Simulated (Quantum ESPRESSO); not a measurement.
# AgCl (Fm-3m): functionals and potentials for phonons

Aim: how far do the phonons of AgCl (Fm-3m) hang on the functional and the potentials?

Calculated with Quantum ESPRESSO 7.5; DFT LDA, scalar-relativistic, plane waves, PseudoDojo norm-conserving pseudopotentials.

Report form: the programs' logs are mostly left out.

## Step 1: The structure

Symmetry: Fm-3m, No. 225, cubic system. Conventional cell: a = 5.545 Å, b = 5.545 Å, c = 5.545 Å, α = 90.00°, β = 90.00°, γ = 90.00°. Ag has 6 Cl at 2.77 Å nearest. Nearest to Cl lie 6 Ag at 2.77 Å. Farther neighbours and most contacts between anions are not listed.

Coordinates:

```cif
data_structure
_symmetry_space_group_name_H-M 'Fm-3m'
_symmetry_Int_Tables_number 225
_cell_length_a 5.5453
_cell_length_b 5.5453
_cell_length_c 5.5453
_cell_angle_alpha 90.000
_cell_angle_beta 90.000
_cell_angle_gamma 90.000
_cell_volume 170.52
loop_
_atom_site_label
_atom_site_type_symbol
_atom_site_symmetry_multiplicity
_atom_site_Wyckoff_symbol
_atom_site_fract_x
_atom_site_fract_y
_atom_site_fract_z
_atom_site_occupancy
Ag1 Ag 4 a 0.00000 0.00000 0.00000 1
Cl1 Cl 4 b 0.50000 0.00000 0.00000 1
```

## Step 2: A probe with smearing

A cheap run with smearing and empty bands tells whether the crystal has a gap, which decides between fixed occupations and smearing later on.

Contents of probe.in:

```
 &control
    calculation='scf',
    prefix='x',
    outdir='./tmp',
    pseudo_dir='./pseudo',
    tprnfor=.true.,
    tstress=.true.,
    verbosity='high',
 /
 &system
    ibrav=0,
    nat=2,
    ntyp=2,
    ecutwfc=86.0,
    occupations='smearing',
    smearing='gaussian',
    degauss=0.01,
 /
 &electrons
    conv_thr=1.0d-07,
    mixing_beta=0.7,
    electron_maxstep=100,
 /
ATOMIC_SPECIES
 Ag    107.8682  Ag.upf
 Cl     35.4500  Cl.upf
CELL_PARAMETERS angstrom
     0.000000000    2.772662997    2.772662997
     2.772662997    0.000000000    2.772662997
     2.772662997    2.772662997    0.000000000
ATOMIC_POSITIONS crystal
 Ag     0.000000000   0.000000000   0.000000000
 Cl     0.500000000   0.500000000   0.500000000
K_POINTS automatic
 6 6 6 0 0 0
```

On the command line:

```sh
> OMP_NUM_THREADS=1 mpirun -n 4 pw.x -nk 4 -in probe.in > probe.out
```

The job ended after 7.5 s (4 MPI ranks of Intel Xeon at 2.70GHz, shared host; 27 s of CPU time).

Read from the output:

```
volume per atom   : 21.32 Å³
pressure          : -5.482 GPa
gap on the k-mesh : 0.6145 eV
```

A gap of 0.61 eV opens on this mesh, so the crystal is taken as an insulator; the start stands at -5.5 GPa.

## Step 3: Relaxation

The relaxation runs at a cutoff a fifth above that of the response, since stress converges more slowly with the basis than frequencies do. Forces and stress are brought to rest with tight thresholds.

Contents of relax.in:

```
 &control
    calculation='vc-relax',
    prefix='x',
    outdir='./tmp',
    pseudo_dir='./pseudo',
    tprnfor=.true.,
    tstress=.true.,
    forc_conv_thr=2.0d-05,
    etot_conv_thr=1.0d-07,
    nstep=40,
 /
 &system
    ibrav=0,
    nat=2,
    ntyp=2,
    ecutwfc=103,
    occupations='fixed',
    nbnd=15,
 /
 &electrons
    conv_thr=1.0d-11,
    mixing_beta=0.7,
    electron_maxstep=100,
 /
 &ions
 /
 &cell
    press_conv_thr=0.2,
 /
ATOMIC_SPECIES
 Ag    107.8682  Ag.upf
 Cl     35.4500  Cl.upf
CELL_PARAMETERS angstrom
     0.000000000    2.772662997    2.772662997
     2.772662997    0.000000000    2.772662997
     2.772662997    2.772662997    0.000000000
ATOMIC_POSITIONS crystal
 Ag     0.000000000   0.000000000   0.000000000
 Cl     0.500000000   0.500000000   0.500000000
K_POINTS automatic
 8 8 8 0 0 0
```

On the command line:

```sh
> OMP_NUM_THREADS=1 mpirun -n 4 pw.x -nk 4 -in relax.in > relax.out
```

The job ended after 69 s (4 MPI ranks; 4.6 min of CPU time).

Step by step:

| step | energy less that of the first step (eV) | largest force (eV/Å) | pressure (GPa) | volume (Å³) |
| --- | --- | --- | --- | --- |
| 1 | 0.0000 | 0.0000 | -5.56 | 42.63 |
| 2 | -0.0373 | 0.0000 | -4.37 | 41.43 |
| 3 | -0.0734 | 0.0000 | -2.13 | 39.68 |
| 4 | -0.0821 | 0.0000 | 0.43 | 38.15 |
| 5 | -0.0824 | 0.0000 | -0.03 | 38.39 |
| 6 | -0.0824 | 0.0000 | 0.00 | 38.38 |
| 7 | -0.0824 | 0.0000 | 0.00 | 38.38 |
| 8 | -0.0823 | 0.0000 | 0.00 | 38.38 |

| conventional cell, symmetrised | before | after | change |
| --- | --- | --- | --- |
| a (Å) | 5.545 | 5.354 | -3.4 % |
| b (Å) | 5.545 | 5.354 | -3.4 % |
| c (Å) | 5.545 | 5.354 | -3.4 % |
| volume (Å³/atom) | 21.32 | 19.19 | -10.0 % |

The relaxed structure:

```
CELL_PARAMETERS angstrom
0.00000 2.67722 2.67722
2.67722 0.00000 2.67722
2.67722 2.67722 0.00000
ATOMIC_POSITIONS crystal
Ag 0.00000 0.00000 0.00000
Cl 0.50000 0.50000 0.50000
```

The last row of the table of steps is pw.x's closing run on a basis chosen anew for the final cell, so its energy can jump.

Numbers from this step:

| Quantity | Value |
| --- | --- |
| volume per atom | 19.19 Å³ |
| pressure | -0.003000 GPa |
| gap on the k-mesh | 0.6268 eV |

The volume changes by -10.0 % from the cell with which this run began.

## Step 4: Ground state

Perturbation theory inherits every error of the wavefunctions, so the threshold is set near the limit of the arithmetic. With a gap, occupations are fixed, which also allows the response to an electric field.

Contents of scf.in:

```
 &control
    calculation='scf',
    prefix='x',
    outdir='./tmp',
    pseudo_dir='./pseudo',
    tprnfor=.true.,
    tstress=.true.,
 /
 &system
    ibrav=0,
    nat=2,
    ntyp=2,
    ecutwfc=86.0,
    occupations='fixed',
    nbnd=15,
 /
 &electrons
    conv_thr=1.0d-12,
    mixing_beta=0.7,
    electron_maxstep=100,
 /
ATOMIC_SPECIES
 Ag    107.8682  Ag.upf
 Cl     35.4500  Cl.upf
CELL_PARAMETERS angstrom
     0.000000000    2.677219623    2.677219623
     2.677219623    0.000000000    2.677219623
     2.677219623    2.677219623    0.000000000
ATOMIC_POSITIONS crystal
 Ag     0.000000000   0.000000000   0.000000000
 Cl     0.500000000   0.500000000   0.500000000
K_POINTS automatic
 8 8 8 0 0 0
```

On the command line:

```sh
> OMP_NUM_THREADS=1 mpirun -n 4 pw.x -nk 4 -in scf.in > scf.out
```

It took 8.8 s on 4 MPI ranks.

Read from the output:

- pressure: -0.01400 GPa
- gap on the k-mesh: 0.6269 eV

The cell stands at -0.014 GPa, close enough for phonons.

## Step 5: Zone-centre response

At q = 0 one unit cell holds all displacements; symmetry groups them into irreducible representations that are solved one by one. The response to a field gives ε∞ and the Born charges, which polar modes need.

Contents of ph.in:

```
phonons
 &inputph
    prefix='x',
    outdir='./tmp',
    fildyn='g.dyn',
    tr2_ph=1.0d-18,
    epsil=.true.,
 /
0.000000000000 0.000000000000 0.000000000000
```

On the command line:

```sh
> OMP_NUM_THREADS=1 mpirun -n 4 ph.x -nk 4 -in ph.in > ph.out
```

Elapsed: 3.9 min, on 4 MPI ranks.

This step gave:

```yaml
miss_of_the_charge_sum_rule: 0.004250 e
largest_acoustic_frequency_at_the_zone_centre_before_the_sum_rule: -1.39 cm⁻¹
highest_optical_zone_centre_mode_no_lo_to_term: 130.3 cm⁻¹
lowest_optical_zone_centre_mode: 130.3 cm⁻¹
mean_high_frequency_dielectric_constant: 5.877
largest_born_charge_in_size_third_of_the_trace: 1.420 e
```

Born charge (rows field, columns displacement), before the sum rule (e), principal values of the symmetric part by kind of site:

| atom | atoms with these values | low | middle | high | mean |
| --- | --- | --- | --- | --- | --- |
| Ag1 | 1 | 1.42 | 1.42 | 1.42 | 1.42 |
| Cl2 | 1 | -1.42 | -1.42 | -1.42 | -1.42 |

In full for Cl2:

```
-1.42  0.00  0.00
 0.00 -1.42  0.00
 0.00  0.00 -1.42
```

High-frequency dielectric tensor:

```
5.88 0.00 0.00
0.00 5.88 0.00
0.00 0.00 5.88
```

The acoustic modes at Γ come out as far as 1.4 cm⁻¹ from zero, where they should vanish, a small numerical error; the Born charges miss their sum rule by 0.0043 e, which is good.

## Step 6: Zone-centre analysis

A rigid shift of the crystal must cost nothing, but grids and finite bases break this; the acoustic sum rule is imposed before the matrix is diagonalised again. With Born charges the intensities follow, and the static dielectric tensor.

Contents of dynmat.in:

```
 &input
    fildyn='g.dyn',
    asr='simple',
    fileig='dynmat.eig',
    lperm=.true.,
 /
```

On the command line:

```sh
> dynmat.x -in dynmat.in > dynmat.out
```

Wall time 0.73 s (1 thread).

Read from the output:

| Item | Value |
| --- | --- |
| mean static dielectric constant | 11.56 |

Unit eigenvectors of the mass-weighted matrix after the sum rule; no LO-TO term. The modes at Γ (shares of kinetic energy by element, %):

| mode | frequency (cm⁻¹) | symmetry | Ag % | Cl % |
| --- | --- | --- | --- | --- |
| 1 | 0.0 | acoustic | 75 | 25 |
| 2 | 0.0 | acoustic | 75 | 25 |
| 3 | 0.0 | acoustic | 75 | 25 |
| 4 | 130.3 | T1u | 25 | 75 |
| 5 | 130.3 | T1u | 25 | 75 |
| 6 | 130.3 | T1u | 25 | 75 |

Displacements in mode 5 (130.3 cm⁻¹), the largest set to 1:
```
Ag1  0.00  0.00 -0.33
Cl2  0.00  0.00  1.00
```

Degenerate modes summed, no LO-TO term. Infrared lines, with heights relative to the strongest:

| position (cm⁻¹) | lines merged | label | IR intensity, relative |
| --- | --- | --- | --- |
| 130 | 3 | T1u | 100 |

Static dielectric tensor (ions relaxed, fixed cell):

```
11.56  0.00  0.00
 0.00 11.56  0.00
 0.00  0.00 11.56
```

The rule moves no optical mode by more than 0.1 cm⁻¹.

## Step 7: Modes along a direction of q (1 0 0)

A longitudinal polar mode sets up a macroscopic field that stiffens it; the term hangs on the direction from which q goes to zero.

Contents of dynmat.in:

```
 &input
    fildyn='g.dyn',
    asr='simple',
    fileig='dynmat.eig',
    q(1)=1.0,
    q(2)=0.0,
    q(3)=0.0,
 /
```

On the command line:

```sh
> dynmat.x -in dynmat.in > dynmat.out
```

Run time: 0.68 s. Hardware: 1 thread.

Read from the output:

```yaml
highest_mode_moved_by_the_lo_to_term: 182.8 cm⁻¹
```

Zone-centre frequencies as printed; negative means imaginary. Modes:

| mode | frequency (cm⁻¹) |
| --- | --- |
| 1 | 0 |
| 2 | 0 |
| 3 | 0 |
| 4 | 130.3 |
| 5 | 130.3 |
| 6 | 182.8 |

The field moves one mode, from 130 to 183 cm⁻¹; the others stay.

## Step 8: Relaxation, PBE, PseudoDojo NC

Each level has its own equilibrium cell, and frequencies belong to that cell.

The potential files change with the level, under the same file names as before.

This step: DFT PBE, scalar-relativistic, plane waves, PseudoDojo norm-conserving pseudopotentials (Quantum ESPRESSO 7.5).

relax.in, as its differences from that of step 3:

```diff
@@ -15,3 +15,3 @@
     ntyp=2,
-    ecutwfc=103,
+    ecutwfc=98,
     occupations='fixed',
@@ -33,5 +33,5 @@
 CELL_PARAMETERS angstrom
-     0.000000000    2.772662997    2.772662997
-     2.772662997    0.000000000    2.772662997
-     2.772662997    2.772662997    0.000000000
+     0.000000000    2.677219623    2.677219623
+     2.677219623    0.000000000    2.677219623
+     2.677219623    2.677219623    0.000000000
 ATOMIC_POSITIONS crystal
```

On the command line:

```sh
> OMP_NUM_THREADS=1 mpirun -n 4 pw.x -nk 4 -in relax.in > relax.out
```

The job ended after 70 s (4 MPI ranks).

Relaxation path:

| step | energy less that of the first step (eV) | largest force (eV/Å) | pressure (GPa) | volume (Å³) |
| --- | --- | --- | --- | --- |
| 1 | 0.0000 | 0.0000 | 8.53 | 38.38 |
| 2 | -0.0722 | 0.0000 | 5.27 | 40.07 |
| 3 | -0.1174 | 0.0000 | 2.41 | 41.99 |
| 4 | -0.1324 | 0.0000 | 0.39 | 43.76 |
| 5 | -0.1328 | 0.0000 | 0.04 | 44.11 |
| 6 | -0.1329 | 0.0000 | 0.00 | 44.15 |
| 7 | -0.1329 | 0.0000 | 0.00 | 44.15 |
| 8 | -0.1329 | 0.0000 | 0.00 | 44.15 |

| conventional cell, symmetrised | before | after | change |
| --- | --- | --- | --- |
| a (Å) | 5.354 | 5.611 | +4.8 % |
| b (Å) | 5.354 | 5.611 | +4.8 % |
| c (Å) | 5.354 | 5.611 | +4.8 % |
| volume (Å³/atom) | 19.19 | 22.08 | +15.0 % |

The relaxed structure:

```cif
data_structure
_symmetry_space_group_name_H-M 'P 1'
_symmetry_Int_Tables_number 1
_cell_length_a 3.9672
_cell_length_b 3.9672
_cell_length_c 3.9672
_cell_angle_alpha 60.000
_cell_angle_beta 60.000
_cell_angle_gamma 60.000
_cell_volume 44.15
loop_
_atom_site_label
_atom_site_type_symbol
_atom_site_fract_x
_atom_site_fract_y
_atom_site_fract_z
_atom_site_occupancy
Ag1 Ag 0.00000 0.00000 0.00000 1
Cl2 Cl 0.50000 0.50000 0.50000 1
```

This step gave:

```yaml
volume_per_atom: 22.08 Å³
pressure: -0.002 GPa
gap_on_the_k_mesh: 0.9240 eV
```

The volume changes by +15.0 % from the cell with which this run began.

## Step 9: Ground state, PBE, PseudoDojo NC

scf.in, as its differences from that of step 4:

```diff
@@ -12,3 +12,3 @@
     ntyp=2,
-    ecutwfc=86.0,
+    ecutwfc=82.0,
     occupations='fixed',
@@ -25,5 +25,5 @@
 CELL_PARAMETERS angstrom
-     0.000000000    2.677219623    2.677219623
-     2.677219623    0.000000000    2.677219623
-     2.677219623    2.677219623    0.000000000
+     0.000000000    2.805268487    2.805268487
+     2.805268487    0.000000000    2.805268487
+     2.805268487    2.805268487    0.000000000
 ATOMIC_POSITIONS crystal
```

On the command line:

```sh
> OMP_NUM_THREADS=1 mpirun -n 4 pw.x -nk 4 -in scf.in > scf.out
```

Run time: 9.9 s. Hardware: 4 MPI ranks.

Read from the output:

| Item | Value |
| --- | --- |
| pressure | -0.07000 GPa |

## Step 10: Linear response at Γ, PBE, PseudoDojo NC

It starts from a fresh copy of the ground state of step 9.

ph.in is that of step 5.

On the command line:

```sh
> OMP_NUM_THREADS=1 mpirun -n 4 ph.x -nk 4 -in ph.in > ph.out
```

Run time: 4.3 min. Hardware: 4 MPI ranks; 17 min of CPU time.

Numbers from this step:

- miss of the charge sum rule: 0.001740 e
- largest acoustic frequency at the zone centre before the sum rule: 2 cm⁻¹
- highest optical zone-centre mode (no LO-TO term): 92.65 cm⁻¹
- lowest optical zone-centre mode: 92.65 cm⁻¹
- mean high-frequency dielectric constant: 4.984
- largest Born charge in size (third of the trace): 1.458 e

Born charge (rows field, columns displacement), before the sum rule (e), principal values of the symmetric part by kind of site:

| atom | atoms with these values | low | middle | high | mean |
| --- | --- | --- | --- | --- | --- |
| Ag1 | 1 | 1.46 | 1.46 | 1.46 | 1.46 |
| Cl2 | 1 | -1.46 | -1.46 | -1.46 | -1.46 |

In full for Cl2:

```
-1.46  0.00  0.00
 0.00 -1.46  0.00
 0.00  0.00 -1.46
```

The acoustic modes at Γ come out as far as 2.0 cm⁻¹ from zero, where they should vanish, a small numerical error; the Born charges miss their sum rule by 0.0017 e, which is good.

## Step 11: Modes with the sum rule, PBE, PseudoDojo NC

Contents of dynmat.in:

```
 &input
    fildyn='g.dyn',
    asr='simple',
    fileig='dynmat.eig',
    lperm=.true.,
 /
```

On the command line:

```sh
> dynmat.x -in dynmat.in > dynmat.out
```

Elapsed: 0.7 s, on 1 thread.

Numbers from this step:

- highest optical zone-centre mode (no LO-TO term): 92.67 cm⁻¹
- lowest optical zone-centre mode: 92.67 cm⁻¹
- mean static dielectric constant: 15.31

Unit eigenvectors of the mass-weighted matrix after the sum rule; no LO-TO term. The modes at Γ (shares of kinetic energy by element, %):

| mode | frequency (cm⁻¹) | symmetry | Ag % | Cl % |
| --- | --- | --- | --- | --- |
| 1 | 0.0 | acoustic | 75 | 25 |
| 2 | 0.0 | acoustic | 75 | 25 |
| 3 | 0.0 | acoustic | 75 | 25 |
| 4 | 92.7 | T1u | 25 | 75 |
| 5 | 92.7 | T1u | 25 | 75 |
| 6 | 92.7 | T1u | 25 | 75 |

With PBE and PseudoDojo NC the highest optical mode lies at 93 cm⁻¹, -28.9 % from the first level, in a cell 15.0 % larger.

## Step 12: Check by a frozen phonon, PBE, PseudoDojo NC

The atoms are moved along one mode, by 0.015 Å at most in any Cartesian component, and the restoring forces give its frequency without the response code: a check of the response kernel of this functional.

Contents of frozen.in:

```
 &control
    calculation='scf',
    prefix='x',
    outdir='./tmp',
    pseudo_dir='./pseudo',
    tprnfor=.true.,
 /
 &system
    ibrav=0,
    nat=2,
    ntyp=2,
    ecutwfc=82.0,
    occupations='fixed',
    nbnd=15,
 /
 &electrons
    conv_thr=1.0d-11,
    mixing_beta=0.7,
    electron_maxstep=100,
 /
ATOMIC_SPECIES
 Ag    107.8682  Ag.upf
 Cl     35.4500  Cl.upf
CELL_PARAMETERS angstrom
     0.000000000    2.805268487    2.805268487
     2.805268487    0.000000000    2.805268487
     2.805268487    2.805268487    0.000000000
ATOMIC_POSITIONS crystal
 Ag     0.001108957  -0.001108957  -0.000648352
 Cl     0.496625579   0.503374421   0.501972660
K_POINTS automatic
 8 8 8 0 0 0
```

On the command line:

```sh
> OMP_NUM_THREADS=1 mpirun -n 4 pw.x -nk 4 -in frozen.in > frozen.out
```

Wall time 38 s (4 MPI ranks); 2.5 min of CPU time.

This step gave:

```yaml
gap_on_the_k_mesh: 0.9242 eV
frequency_from_the_forces: 92.8 cm⁻¹
frequency_from_linear_response: 92.7 cm⁻¹
```

The forces give 92.8 cm⁻¹ against 92.7 cm⁻¹ from linear response after the sum rule.

## Step 13: The LO-TO splitting (0 0 1)

Contents of dynmat.in:

```
 &input
    fildyn='g.dyn',
    asr='simple',
    fileig='dynmat.eig',
    q(1)=0.0,
    q(2)=0.0,
    q(3)=1.0,
 /
```

On the command line:

```sh
> dynmat.x -in dynmat.in > dynmat.out
```

It took 0.66 s on 1 thread.

Read from the output:

```
highest mode moved by the LO-TO term : 162.4 cm⁻¹
```

Zone-centre frequencies as printed; negative means imaginary. Modes:

| mode | frequency (cm⁻¹) |
| --- | --- |
| 1 | 0 |
| 2 | 0 |
| 3 | 0 |
| 4 | 92.67 |
| 5 | 92.67 |
| 6 | 162.4 |

The field moves one mode, from 93 to 162 cm⁻¹; the others stay.

## Step 14: Relaxing the cell and atoms, PBEsol, PseudoDojo NC

The potential files change with the level, under the same file names as before.

This step: DFT PBEsol, scalar-relativistic, plane waves, PseudoDojo norm-conserving pseudopotentials (Quantum ESPRESSO 7.5).

relax.in is that of step 8.

On the command line:

```sh
> OMP_NUM_THREADS=1 mpirun -n 4 pw.x -nk 4 -in relax.in > relax.out
```

Wall time 55 s (4 MPI ranks); 3.6 min of CPU time.

Relaxation path:

| step | energy less that of the first step (eV) | largest force (eV/Å) | pressure (GPa) | volume (Å³) |
| --- | --- | --- | --- | --- |
| 1 | 0.0000 | 0.0000 | 3.36 | 38.38 |
| 2 | -0.0113 | 0.0000 | 2.15 | 39.04 |
| 3 | -0.0183 | 0.0000 | 0.94 | 39.77 |
| 4 | -0.0202 | 0.0000 | 0.06 | 40.37 |
| 5 | -0.0202 | 0.0000 | 0.00 | 40.41 |
| 6 | -0.0202 | 0.0000 | 0.00 | 40.41 |
| 7 | -0.0202 | 0.0000 | 0.00 | 40.41 |

| conventional cell, symmetrised | before | after | change |
| --- | --- | --- | --- |
| a (Å) | 5.354 | 5.447 | +1.7 % |
| b (Å) | 5.354 | 5.447 | +1.7 % |
| c (Å) | 5.354 | 5.447 | +1.7 % |
| volume (Å³/atom) | 19.19 | 20.21 | +5.3 % |

Final coordinates:

```
CELL_PARAMETERS angstrom
0.00000 2.72368 2.72368
2.72368 0.00000 2.72368
2.72368 2.72368 0.00000
ATOMIC_POSITIONS crystal
Ag 0.00000 0.00000 0.00000
Cl 0.50000 0.50000 0.50000
```

This step gave:

```yaml
volume_per_atom: 20.21 Å³
pressure: 0 GPa
gap_on_the_k_mesh: 0.7266 eV
```

The volume changes by +5.3 % from the cell with which this run began.

## Step 15: Self-consistent run for the response, PBEsol, PseudoDojo NC

scf.in, as its differences from that of step 9:

```diff
@@ -25,5 +25,5 @@
 CELL_PARAMETERS angstrom
-     0.000000000    2.805268487    2.805268487
-     2.805268487    0.000000000    2.805268487
-     2.805268487    2.805268487    0.000000000
+     0.000000000    2.723678769    2.723678769
+     2.723678769    0.000000000    2.723678769
+     2.723678769    2.723678769    0.000000000
 ATOMIC_POSITIONS crystal
```

On the command line:

```sh
> OMP_NUM_THREADS=1 mpirun -n 4 pw.x -nk 4 -in scf.in > scf.out
```

It took 10 s on 4 MPI ranks.

Numbers from this step:

- pressure: -0.076 GPa

(Continued in part 2 of 2.)

[Host names and launcher messages were left out of these logs when they were recorded.]

[Logs are printed without paths, hosts, clocks, repeated set-up lines and the standing remarks that a program may print on its own settings, such as how far it seeks lower states.]

[Hosts, paths, dates, database ids (printed as entryN), source tags and the programs' standing remarks are cut or masked in the printed files.]
